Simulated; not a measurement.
**V_Mg in MgF2 (P4_2/mnm), charge +1**

Aim: the structure, spin and electronic states of V_Mg in MgF2 (P4_2/mnm) with charge +1. The model is a cell of 96 host atoms with 1 Mg taken out.

Program: an electronic-structure code. Level of theory: plane-wave PAW DFT, PBEsol; relaxation and single points of a defect supercell at fixed charge in a uniform background. Results are calculated unless marked as measured.

## 1. The starting structure

The cell holds 95 atoms: 31 Mg and 64 F. Its edges and angles: a = 11.119 Å, b = 11.119 Å, c = 13.122 Å, α = 53.8°, β = 53.8°, γ = 72.3°. It derives from MgF2 (space group P4_2/mnm). Nearest the centre at fractional (0.500, 0.500, 0.500): F77 at 1.99 Å, F92 at 1.99 Å, F24 at 2.00 Å, F20 at 2.00 Å, F79 at 2.00 Å, F83 at 2.00 Å, Mg16 at 3.06 Å, Mg76 at 3.06 Å. The cell carries charge +1.

Known beforehand: the electronic dielectric constant, (2.03, 2.03, 2.06), and the static one, (5.73, 5.73, 4.84), from a response run on this crystal (DFPT, PBEsol) at that run's own cell.

The cell's shortest repeat is 11.1 Å.

Spin is on, and the cell's moment is fixed at 1 μB.

## 2. Geometry, PBEsol

Each atom starts 0.05 Å or so off its site in a random direction: a symmetric start keeps its symmetry, and would miss off-centre moves and Jahn–Teller distortions. Forces are taken at one point at (¼, ¼, ¼). The cell holds 1 electron fewer than the neutral one, with a uniform background that keeps it neutral on the whole. The electron count is odd, so at least one spin is unpaired; this run locks the moment at 1 μB.

A first try with fixed occupations did not converge (80 cycles in all, 3.4 min). This run has a Fermi–Dirac width of 0.01 eV.

File qp1_M1.relax_smeared/input.yaml:

```yaml
crystal:
  lattice:
    - [0.0, 9.27873723, 6.12728237]
    - [9.27873723, 0.0, 6.12728237]
    - [9.27873723, 9.27873723, 0.0]
  atoms:
    - { symbol: Mg, position: [0.125, 0.125, 0.125] }
    - { symbol: Mg, position: [0.375, 0.375, 0.375] }
[... 11 atom lines left out ...]
    - { symbol: Mg, position: [0.375, 0.375, 0.875] }
[... 1 atom line left out ...]
    - { symbol: Mg, position: [0.25, 0.25, 0.75] }
[... 1 atom line left out ...]
    - { symbol: F, position: [0.25, 0.25, 0.59826869] }
[... 1 atom line left out ...]
    - { symbol: F, position: [0.47326869, 0.27673131, 0.625] }
[... 1 atom line left out ...]
    - { symbol: F, position: [0.25, 0.25, 0.90173131] }
[... 1 atom line left out ...]
    - { symbol: F, position: [0.27673131, 0.47326869, 0.625] }
[... 1 atom line left out ...]
    - { symbol: Mg, position: [0.375, 0.875, 0.375] }
[... 1 atom line left out ...]
    - { symbol: Mg, position: [0.25, 0.75, 0.25] }
    - { symbol: F, position: [0.0, 0.5, 0.34826869] }
[... 1 atom line left out ...]
    - { symbol: F, position: [0.22326869, 0.52673131, 0.375] }
    - { symbol: F, position: [0.47326869, 0.77673131, 0.125] }
    - { symbol: F, position: [0.0, 0.5, 0.15173131] }
    - { symbol: F, position: [0.25, 0.75, 0.40173131] }
[... 2 atom lines left out ...]
    - { symbol: Mg, position: [0.125, 0.625, 0.625] }
[... 2 atom lines left out ...]
    - { symbol: Mg, position: [0.25, 0.75, 0.75] }
    - { symbol: F, position: [0.0, 0.5, 0.84826869] }
    - { symbol: F, position: [0.25, 0.75, 0.59826869] }
    - { symbol: F, position: [0.22326869, 0.52673131, 0.875] }
    - { symbol: F, position: [0.47326869, 0.77673131, 0.625] }
    - { symbol: F, position: [0.0, 0.5, 0.65173131] }
[... 4 atom lines left out ...]
    - { symbol: Mg, position: [0.875, 0.375, 0.375] }
[... 1 atom line left out ...]
    - { symbol: Mg, position: [0.75, 0.25, 0.25] }
    - { symbol: F, position: [0.5, 0.0, 0.34826869] }
[... 4 atom lines left out ...]
    - { symbol: F, position: [0.75, 0.25, 0.40173131] }
    - { symbol: F, position: [0.52673131, 0.22326869, 0.375] }
    - { symbol: F, position: [0.77673131, 0.47326869, 0.125] }
    - { symbol: Mg, position: [0.625, 0.125, 0.625] }
[... 2 atom lines left out ...]
    - { symbol: Mg, position: [0.75, 0.25, 0.75] }
    - { symbol: F, position: [0.5, 0.0, 0.84826869] }
    - { symbol: F, position: [0.75, 0.25, 0.59826869] }
[... 2 atom lines left out ...]
    - { symbol: F, position: [0.5, 0.0, 0.65173131] }
[... 1 atom line left out ...]
    - { symbol: F, position: [0.52673131, 0.22326869, 0.875] }
    - { symbol: F, position: [0.77673131, 0.47326869, 0.625] }
    - { symbol: Mg, position: [0.625, 0.625, 0.125] }
[... 2 atom lines left out ...]
    - { symbol: Mg, position: [0.75, 0.75, 0.25] }
    - { symbol: F, position: [0.5, 0.5, 0.34826869] }
    - { symbol: F, position: [0.75, 0.75, 0.09826869] }
    - { symbol: F, position: [0.72326869, 0.52673131, 0.375] }
[... 1 atom line left out ...]
    - { symbol: F, position: [0.5, 0.5, 0.15173131] }
    - { symbol: F, position: [0.75, 0.75, 0.40173131] }
    - { symbol: F, position: [0.52673131, 0.72326869, 0.375] }
[... 1 atom line left out ...]
    - { symbol: Mg, position: [0.625, 0.625, 0.625] }
[... 2 atom lines left out ...]
    - { symbol: F, position: [0.5, 0.5, 0.84826869] }
[... 3 atom lines left out ...]
    - { symbol: F, position: [0.5, 0.5, 0.65173131] }
[... 2 atom lines left out ...]
    - { symbol: F, position: [0.77673131, 0.97326869, 0.625] }
  host:
    repeats: [2, 2, 2]
    atoms:
      - { symbol: Mg, position: [0.25, 0.25, 0.25] }
      - { symbol: Mg, position: [0.75, 0.75, 0.75] }
      # ... 10 more atoms of the perfect host
total_charge: 1
basis:
  ecutwfc: 420
  xc_grid: 2
hamiltonian:
  xc: pbesol
  pseudopotentials: { kind: paw, paw: { folder: soft_1 }, xc_functional: pbe }
kpoints:
  mp_grid: { grid: [1, 1, 1], shift: [0.25, 0.25, 0.25] }
magnetization:
  spin_polarized: true
  initial_magnetization: 1
  spin_locking: { lock_magnetization: hard }
scf:
  occupations: { method: fermi_dirac, width: 0.01 }
  max_iter: 80
output:
  forces: true
  charged_corrections:
    epsilon: [2.03, 2.03, 2.06]
    static_epsilon: [5.73, 5.73, 4.84]
    defect_position: [0.5, 0.5, 0.5]
relax:
  f_tol: 0.02
  max_steps: 80
  random_displacement: { amplitude: 0.05, seed: 5773 }
checkpoint:
  write: "../qp1_M1.relax_smeared.run"
  compress: false
  write_wavefunctions: true
  write_every: 100000
```

Launch:

```
dft run input.yaml --threads 8 --pin off --max-ram 15073MiB --backend cpu --events-out ev --progress --plain --runs-dir out
```

Numbers of over 12 decimals in the logs are rounded to 6 here.

The log of the run:

```text
[... repeated set-up lines and file paths are left out, and long positions are rounded to six places ...]
Engine: dft, aarch64-unknown-linux-gnu
Pseudopotentials: kind: paw
Pseudopotential: Mg, paw, valence charge 10, recommended cutoff 420 eV (normal), soft_1/Mg.paw
Pseudopotential: F, paw, valence charge 7, recommended cutoff 420 eV (normal), soft_1/F.paw
Functional definition: PBEsol
  exchange = pbesol_x
  correlation = pbesol_c
Crystal: 95 atoms, lattice volume = 1055.056 Å³
Basis set: ecut = 420 eV, 20593 PW (Γ), exchange–correlation on 150×150×180 points (8 copies of the dense FFT grid, shifted against one another)
Bands: 474, of which v1, the nominal top of the filled ones, is band 379 counted from 1 (378 counted from 0)
Symmetry: 1 space group operations
k-points: 1
Non-local potential: Mg, projectors of the file, l = 0: 3, l = 1: 2, l = 2: 1
Non-local potential: F, projectors of the file, l = 0: 2, l = 1: 2, l = 2: 1
PAW form: soft (Blöchl's): semilocal exchange-correlation on the pseudo side does not see the compensation charge
PAW frozen core: Mg, regenerated for the run's functional, and the local potential with it (the file was generated under x = pbe(κ = 0.804, μ = 0.219515), c = pbe(β = 0.066725))
PAW frozen core: F, regenerated for the run's functional, and the local potential with it (the file was generated under x = pbe(κ = 0.804, μ = 0.219515), c = pbe(β = 0.066725))
PAW one-centre angular grid: Mg, 110 points (default); XC on 64 Gauss nodes
PAW one-centre angular grid: F, 110 points (default); XC on 64 Gauss nodes
Initial density: superposition of atomic densities (chi_scale 0.1, normalization cell, long waves kept (reshape's long-wave potential 0.63 eV rms))
Starting moments: Σ|m| = 1 μB on 95 of 95 sites
Initial wavefunctions: pseudopotential atomic-orbital guess
Functional: x = pbesol(κ = 0.804, μ = 0.123457), c = pbesol(β = 0.046)
SCF iter   1: F=—  HF=-110690.220490 eV  |F-HF|=—  |Δ(HF+E_count)|=         —  Δρ=6.57e-2 (↑6.01e-2 ↓6.57e-2)  dr2=1.30e2  dr2_m=5.50e-1  M=1.000 μB ∫|m|=1.076 μB  β_m=0.30  ethr=3.10e-3  ⟨swp⟩=6.0  Hψ=4076  notcnv=0  defer=50
preconditioner: auto → Resta (q_TF=auto, 2.581 Å⁻¹)  ε∞=3.0  [insulator: Δε(μ)=0.058 eV  Ē_g=18.127 eV  σ=0.010 eV  W_gap=0.90  n_scr=312 (ndim 8)  ℏωp=25.8 eV  f_vac=0.009  D(μ)=10.48/eV (n_scr^D=42)  ε∞_Penn≈3.0]
spin=Collinear: Resta preconditioning applied to the charge; magnetization (m = ρ↑ − ρ↓) channel mixes plain (no charge-response kernel on spin).
SCF iter   2: F=—  HF=-110666.935545 eV  |F-HF|=—  |Δ(HF+E_count)|=    2.33e1  Δρ=4.52e-2 (↑3.93e-2 ↓4.52e-2)  dr2=6.57e1  dr2_m=5.21e-1  M=1.000 μB ∫|m|=1.117 μB  β_m=0.40  ethr=3.10e-3  ⟨swp⟩=2.0  Hψ=1802  notcnv=0  defer=176
SCF iter   3: F=—  HF=-110658.353404 eV  |F-HF|=—  |Δ(HF+E_count)|=    8.58e0  Δρ=4.79e-2 (↑3.41e-2 ↓4.79e-2)  dr2=7.58e1  dr2_m=1.41e0  M=1.000 μB ∫|m|=1.149 μB  β_m=0.43  ethr=3.10e-3  ⟨swp⟩=2.0  Hψ=1655  notcnv=0  defer=176
SCF iter   4: F=—  HF=-110663.171681 eV  |F-HF|=—  |Δ(HF+E_count)|=    4.82e0  Δρ=5.61e-2 (↑3.78e-2 ↓5.61e-2)  dr2=9.73e1  dr2_m=1.78e0  M=1.000 μB ∫|m|=1.135 μB  β_m=0.34  ethr=3.10e-3  ⟨swp⟩=3.0  Hψ=2008  notcnv=0  defer=176
SCF iter   5: F=—  HF=-110653.962740 eV  |F-HF|=—  |Δ(HF+E_count)|=    9.21e0  Δρ=3.30e-2 (↑1.73e-2 ↓3.30e-2)  dr2=2.79e1  dr2_m=1.25e0  M=1.000 μB ∫|m|=1.329 μB  β_m=0.45  ethr=3.10e-3  ⟨swp⟩=2.0  Hψ=1616  notcnv=0  defer=176
SCF iter   6: F=—  HF=-110653.602402 eV  |F-HF|=—  |Δ(HF+E_count)|=   3.60e-1  Δρ=4.12e-2 (↑2.66e-2 ↓4.12e-2)  dr2=5.57e1  dr2_m=1.22e0  M=1.000 μB ∫|m|=1.135 μB  β_m=0.39  ethr=3.10e-3  ⟨swp⟩=2.0  Hψ=1616  notcnv=0  defer=176
SCF iter   7: F=—  HF=-110654.628514 eV  |F-HF|=—  |Δ(HF+E_count)|=    1.03e0  Δρ=3.76e-2 (↑2.36e-2 ↓3.76e-2)  dr2=4.12e1  dr2_m=9.66e-1  M=1.000 μB ∫|m|=1.176 μB  β_m=0.29  ethr=3.10e-3  ⟨swp⟩=2.0  Hψ=1616  notcnv=0  defer=176
SCF iter   8: F=—  HF=-110651.571617 eV  |F-HF|=—  |Δ(HF+E_count)|=    3.06e0  Δρ=2.54e-2 (↑1.03e-2 ↓2.54e-2)  dr2=1.33e1  dr2_m=8.43e-1  M=1.000 μB ∫|m|=1.137 μB  β_m=0.36  ethr=3.10e-3  ⟨swp⟩=3.0  Hψ=1299  notcnv=0  defer=176
SCF iter   9: F=—  HF=-110650.572391 eV  |F-HF|=—  |Δ(HF+E_count)|=   9.99e-1  Δρ=2.69e-2 (↑1.19e-2 ↓2.69e-2)  dr2=1.81e1  dr2_m=8.12e-1  M=1.000 μB ∫|m|=1.511 μB  β_m=0.43  ethr=1.76e-3  ⟨swp⟩=2.0  Hψ=1105  notcnv=0  defer=176
SCF iter  10: F=—  HF=-110651.455102 eV  |F-HF|=—  |Δ(HF+E_count)|=   8.83e-1  Δρ=3.71e-2 (↑2.25e-2 ↓3.71e-2)  dr2=4.42e1  dr2_m=1.22e0  M=1.000 μB ∫|m|=1.167 μB  β_m=0.13  ethr=1.76e-3  ⟨swp⟩=3.0  Hψ=1304  notcnv=0  defer=176  recentre
SCF iter  11: F=—  HF=-110650.291950 eV  |F-HF|=—  |Δ(HF+E_count)|=    1.16e0  Δρ=1.57e-2 (↑7.22e-3 ↓1.57e-2)  dr2=6.17e0  dr2_m=4.66e-1  M=1.000 μB ∫|m|=1.181 μB  β_m=0.19  ethr=1.76e-3  ⟨swp⟩=2.5  Hψ=945  notcnv=0  defer=176
SCF iter  12: F=—  HF=-110651.193569 eV  |F-HF|=—  |Δ(HF+E_count)|=   9.02e-1  Δρ=2.66e-2 (↑2.18e-2 ↓2.66e-2)  dr2=1.86e1  dr2_m=1.65e0  M=1.000 μB ∫|m|=2.059 μB  β_m=0.18  ethr=8.15e-4  ⟨swp⟩=2.5  Hψ=1398  notcnv=0  defer=176  recentre
SCF iter  13: F=—  HF=-110650.576804 eV  |F-HF|=—  |Δ(HF+E_count)|=   6.17e-1  Δρ=2.90e-2 (↑2.02e-2 ↓2.90e-2)  dr2=2.86e1  dr2_m=6.89e-1  M=1.000 μB ∫|m|=1.334 μB  β_m=0.17  ethr=8.15e-4  ⟨swp⟩=2.0  Hψ=1299  notcnv=0  defer=176
SCF iter  14: F=—  HF=-110650.130173 eV  |F-HF|=—  |Δ(HF+E_count)|=   4.47e-1  Δρ=1.41e-2 (↑5.75e-3 ↓1.41e-2)  dr2=4.33e0  dr2_m=4.23e-1  M=1.000 μB ∫|m|=1.566 μB  β_m=0.25  ethr=8.15e-4  ⟨swp⟩=2.0  Hψ=777  notcnv=0  defer=176
SCF iter  15: F=—  HF=-110650.263426 eV  |F-HF|=—  |Δ(HF+E_count)|=   1.33e-1  Δρ=2.56e-2 (↑1.37e-2 ↓2.56e-2)  dr2=1.88e1  dr2_m=7.75e-1  M=1.000 μB ∫|m|=1.443 μB  β_m=0.16  ethr=5.71e-4  ⟨swp⟩=2.0  Hψ=1102  notcnv=0  defer=176  recentre
SCF iter  16: F=—  HF=-110650.064240 eV  |F-HF|=—  |Δ(HF+E_count)|=   1.99e-1  Δρ=1.92e-2 (↑4.60e-3 ↓1.92e-2)  dr2=6.35e0  dr2_m=7.66e-1  M=1.000 μB ∫|m|=2.163 μB  β_m=0.15  ethr=5.71e-4  ⟨swp⟩=1.5  Hψ=773  notcnv=0  defer=176
SCF iter  17: F=—  HF=-110650.108465 eV  |F-HF|=—  |Δ(HF+E_count)|=   4.42e-2  Δρ=2.26e-2 (↑6.35e-3 ↓2.26e-2)  dr2=1.06e1  dr2_m=8.43e-1  M=1.000 μB ∫|m|=1.767 μB  β_m=0.14  ethr=5.71e-4  ⟨swp⟩=2.5  Hψ=953  notcnv=0  defer=176
SCF iter  18: F=—  HF=-110649.964185 eV  |F-HF|=—  |Δ(HF+E_count)|=   1.44e-1  Δρ=1.22e-2 (↑4.60e-3 ↓1.22e-2)  dr2=2.95e0  dr2_m=3.30e-1  M=1.000 μB ∫|m|=1.523 μB  β_m=0.03  ethr=5.71e-4  ⟨swp⟩=1.0  Hψ=772  notcnv=0  defer=176
[...]
SCF iter  21: F=—  HF=-110650.996527 eV  |F-HF|=—  |Δ(HF+E_count)|=   6.33e-9  Δρ=3.73e-6 (↑2.22e-6 ↓3.73e-6)  dr2=1.40e-7  dr2_m=4.50e-8  M=1.000 μB ∫|m|=2.275 μB  β_m=0.18  ethr=1.32e-11  ⟨swp⟩=3.0  Hψ=2107  notcnv=0
SCF iter  22: F=—  HF=-110650.996527 eV  |F-HF|=—  |Δ(HF+E_count)|=   2.47e-9  Δρ=3.03e-6 (↑2.05e-6 ↓3.03e-6)  dr2=1.40e-7  dr2_m=3.43e-8  M=1.000 μB ∫|m|=2.275 μB  β_m=0.23  ethr=1.76e-11  ⟨swp⟩=1.0  Hψ=772  notcnv=0  defer=176
iter 23 did not close the SCF: its close was put off for a magnetic moment that had not settled (scf_convergence_deferred on its scf_iter line)
SCF iter  23: F=-110650.996527 eV  HF=-110650.996527 eV  |F-HF|=1.39e-8  |Δ(HF+E_count)|=  3.35e-10  Δρ=1.62e-6 (↑1.08e-6 ↓1.62e-6)  dr2=2.26e-8  dr2_m=1.09e-8  M=1.000 μB ∫|m|=2.275 μB  β_m=0.49  ethr=1.32e-11  ⟨swp⟩=2.0  Hψ=1742  notcnv=0
SCF iter  24: F=—  HF=-110650.996527 eV  |F-HF|=—  |Δ(HF+E_count)|=   1.22e-8  Δρ=4.65e-6 (↑3.30e-6 ↓4.65e-6)  dr2=4.38e-7  dr2_m=7.46e-8  M=1.000 μB ∫|m|=2.274 μB  β_m=0.33  ethr=2.99e-12  ⟨swp⟩=2.0  Hψ=1309  notcnv=0  defer=176  recentre
SCF iter  25: F=—  HF=-110650.996527 eV  |F-HF|=—  |Δ(HF+E_count)|=   5.31e-9  Δρ=3.69e-6 (↑6.80e-7 ↓3.69e-6)  dr2=1.78e-7  dr2_m=3.19e-8  M=1.000 μB ∫|m|=2.275 μB  β_m=0.23  ethr=2.99e-12  ⟨swp⟩=2.0  Hψ=1197  notcnv=0  defer=176
SCF iter  26: F=—  HF=-110650.996527 eV  |F-HF|=—  |Δ(HF+E_count)|=   2.85e-9  Δρ=4.19e-6 (↑1.00e-6 ↓4.19e-6)  dr2=2.43e-7  dr2_m=3.83e-8  M=1.000 μB ∫|m|=2.275 μB  β_m=0.16  ethr=2.99e-12  ⟨swp⟩=2.0  Hψ=1166  notcnv=0  defer=176
iter 27 did not close the SCF: its close was put off for a magnetic moment that had not settled (scf_convergence_deferred on its scf_iter line)
SCF iter  27: F=-110650.996527 eV  HF=-110650.996527 eV  |F-HF|=1.01e-8  |Δ(HF+E_count)|=   6.42e-9  Δρ=1.01e-6 (↑6.15e-7 ↓1.01e-6)  dr2=1.30e-8  dr2_m=3.35e-9  M=1.000 μB ∫|m|=2.275 μB  β_m=0.22  ethr=2.99e-12  ⟨swp⟩=1.0  Hψ=2117  notcnv=0
iter 28 did not close the SCF: its close was put off for a magnetic moment that had not settled (scf_convergence_deferred on its scf_iter line)
SCF iter  28: F=-110650.996527 eV  HF=-110650.996527 eV  |F-HF|=9.82e-9  |Δ(HF+E_count)|=  3.20e-10  Δρ=8.14e-7 (↑6.96e-7 ↓8.14e-7)  dr2=1.21e-8  dr2_m=2.64e-9  M=1.000 μB ∫|m|=2.275 μB  β_m=0.20  ethr=1.71e-12  ⟨swp⟩=1.0  Hψ=2117  notcnv=0
SCF iter  29: F=-110650.996527 eV  HF=-110650.996527 eV  |F-HF|=4.69e-9  |Δ(HF+E_count)|=  2.04e-10  Δρ=7.05e-7 (↑4.67e-7 ↓7.05e-7)  dr2=6.15e-9  dr2_m=2.01e-9  M=1.000 μB ∫|m|=2.275 μB  ethr=1.59e-12  ⟨swp⟩=1.0  Hψ=1730  notcnv=0
SCF 8 converged in 29 iterations: F = -110650.996527 eV  dr2 = 6.15e-9
relax step   8: F+E_penalty+E_count = -110650.99652657 eV  Δ(F+E_penalty+E_count) = -7.936e-5 eV  max|allowed force component| = 1.981e-2 eV/Å  Δτ_max = 0.0157 Å  (29 SCF iters, accepted)
NSCF: frozen V_eff on 1 k-points
the band table was solved once a step of the walk had ended and its energy, with any forces and stress, was formed, with the checks that follow a solve (3512 applications of the Hamiltonian). They found nothing against the state; [...]
SCF converged after 29 iterations
Stability checked in part: among states of this total moment the steps that led to this state did not find it unstable. No probe was made; neither looks for a lower state of another moment (fixed_total_moment; see scf.lower_state_search)
Magnetization: 1.0000 μB (379.0000 up, 378.0000 down)
Absolute magnetization: 2.2810 μB (∫|ρ↑−ρ↓|, with the PAW one-centre terms)
Spin contamination: 0.6071 ħ² per cell (⟨S²⟩ above its minimum at these occupations)
Per-site moments (μB) at R_I (Å): [(3.348077499191824e-6, 0.821169), (-0.000521002, 0.815455), (0.000120381, 0.822718), [... 92 left out ...]
Free energy (F): -110650.996527 eV
Harris-Foulkes:  -110650.996527 eV  (|F-HF|=4.69e-9)
Internal energy: -110650.993744 eV  (E = F + TS)
E sigma→0 (E₀):  -110650.995135 eV
Entropy (-TS):   -0.002783 eV (-0.029 meV/atom)
Fermi energy:    1.868511 (↑ 1.832575, ↓ 1.886488) eV
--- Per-component energies (eV) ---
  E_band       = -13026.122108
  E_kinetic    = 14894.990264
  E_local      = -88110.256668  (includes V_loc(G=0)·N_el)
  E_nonlocal   = 11655.060522
  E_hartree    = 30929.078458
  E_xc         = -5699.816170
  E_vxc        = -7361.280797  (∫ρ·V_xc dr)
  E_paw        = -21668.525422  (= ΣΔE_a)
  E_vpaw       = -5962.832860  (= ΣTr[D̂ρ^β])
  E_aug_tail   = 0.040168  (compensation charges beyond the density's cutoff)
  E_ewald      = -52656.105958
  E_core_change = 4.541062  (= ΣΔE_core)
  E_smearing   = -0.002783  (= −TS)
  E_closure    = -0.000000  (closes the sum)
  E_deformation_potential = 12.602129  (in the stress; not in F)
  Σ components = -110650.996527   (vs F -110650.996527, Δ=0.00e0)
--- Forces (eV/Å), atoms counted from 1 ---
  atom   1  Mg     0.00187966     0.00424827    -0.00227086
  atom   2  Mg     0.00699916    -0.00618506     0.00346268
  [... 13 atoms left out ...]
  atom  16  Mg    -0.00011252    -0.00087400     0.00183028
  [... 3 atoms left out ...]
  atom  20  F     -0.00372552     0.00138951    -0.00025583
  [... 3 atoms left out ...]
  atom  24  F      0.00473198     0.00128489    -0.00016673
  [... 17 atoms left out ...]
  atom  42  F      0.00286925     0.00408370     0.00451155
  [... 15 atoms left out ...]
  atom  58  F      0.00052010    -0.00080440    -0.00149644
  [... 17 atoms left out ...]
  atom  76  Mg    -0.00375588    -0.00164840    -0.00032810
  atom  77  F     -0.00456874     0.00517154    -0.00112252
  [... 1 atom left out ...]
  atom  79  F      0.00302122    -0.00531235     0.00061322
  [... 3 atoms left out ...]
  atom  83  F      0.00403134     0.01123365     0.00116718
  [... 8 atoms left out ...]
  atom  92  F      0.00312683     0.00050444    -0.00523031
  [... 3 atoms left out ...]
  max |Σ_I F_I| component: 2.12e-5 eV/Å
--- Charged-cell corrections in eV (Makov–Payne, q = +1.000 e, ε = [5.730, 5.730, 4.840]) ---
  F (periodic)     = -110650.996527  (uncorrected; the corrections below are reported, never added to it)
  E_corr1          = +0.377146  (monopole, q²α_M/2ε̄L, of the cell on which ε is isotropic)
  F Makov-Payne    = -110650.619380  (F + E_corr1; no measured alignment; for a localised charge, not one spread in a band: unchecked)
  no potential alignment in this run, which stands beside a crystal: run the host's input off dft write-host-input, and read the two finished runs by dft place-levels (neither reads a slab, a wire or a sheet, whose cell leaves a vacuum)
--- Band table (eV) ---
  k-point 0 ↑: bands = ["-68.5469", "-68.5151", "-68.4967", "-68.4952", [... 466 left out ...] "17.6194", "17.6220", "17.6267", "17.6641"]
  k-point 0 ↓: bands = ["-68.5472", "-68.5151", "-68.4967", "-68.4952", [... 466 left out ...] "17.6209", "17.6257", "17.6301", "17.6716"]
--- Relaxed structure (8 steps of the walk, 8 accepted, 0 SCFs on fresh bases) ---
  F+E_penalty+E_count = -110650.99652657 eV   max|allowed force component| = 1.981e-2 eV/Å
  atoms:
    - { symbol: Mg, position: [0.124536, 0.124450, 0.125970] }
    - { symbol: Mg, position: [0.374099, 0.374057, 0.376760] }
    [... 13 atoms left out ...]
    - { symbol: Mg, position: [0.251043, 0.250999, 0.748809] }
    [... 3 atoms left out ...]
    - { symbol: F, position: [0.466482, 0.253877, 0.642130] }
    [... 3 atoms left out ...]
    - { symbol: F, position: [0.256356, 0.467076, 0.640414] }
    [... 17 atoms left out ...]
    - { symbol: F, position: [0.246158, 0.752849, 0.599295] }
    [... 15 atoms left out ...]
    - { symbol: F, position: [0.753360, 0.247220, 0.401002] }
    [... 17 atoms left out ...]
    - { symbol: Mg, position: [0.747495, 0.747421, 0.252874] }
    - { symbol: F, position: [0.499231, 0.497865, 0.348121] }
    [... 1 atom left out ...]
    - { symbol: F, position: [0.745464, 0.531802, 0.361464] }
    [... 3 atoms left out ...]
    - { symbol: F, position: [0.531331, 0.743862, 0.360617] }
    [... 8 atoms left out ...]
    - { symbol: F, position: [0.502543, 0.499039, 0.652277] }
    [... 3 atoms left out ...]
```

It took 13 min on 8 threads of Arm Neoverse V1, shared host; peak memory 5.5 GiB.

[end of part 1 of 2]

[Logs are printed without paths, hosts, clocks, repeated set-up lines and the standing remarks that a program may print on its own settings, such as how far it seeks lower states.]

[Hosts, paths, dates, database ids (printed as entryN), source tags and the programs' standing remarks are cut or masked in the printed files.]

[A defect's name tells the site on which it was built; relaxed atoms can leave that site.]

[For some hosts the program warned that the k-mesh of the response run may be too coarse for force constants and the static dielectric constant; such warnings are not shown here.]
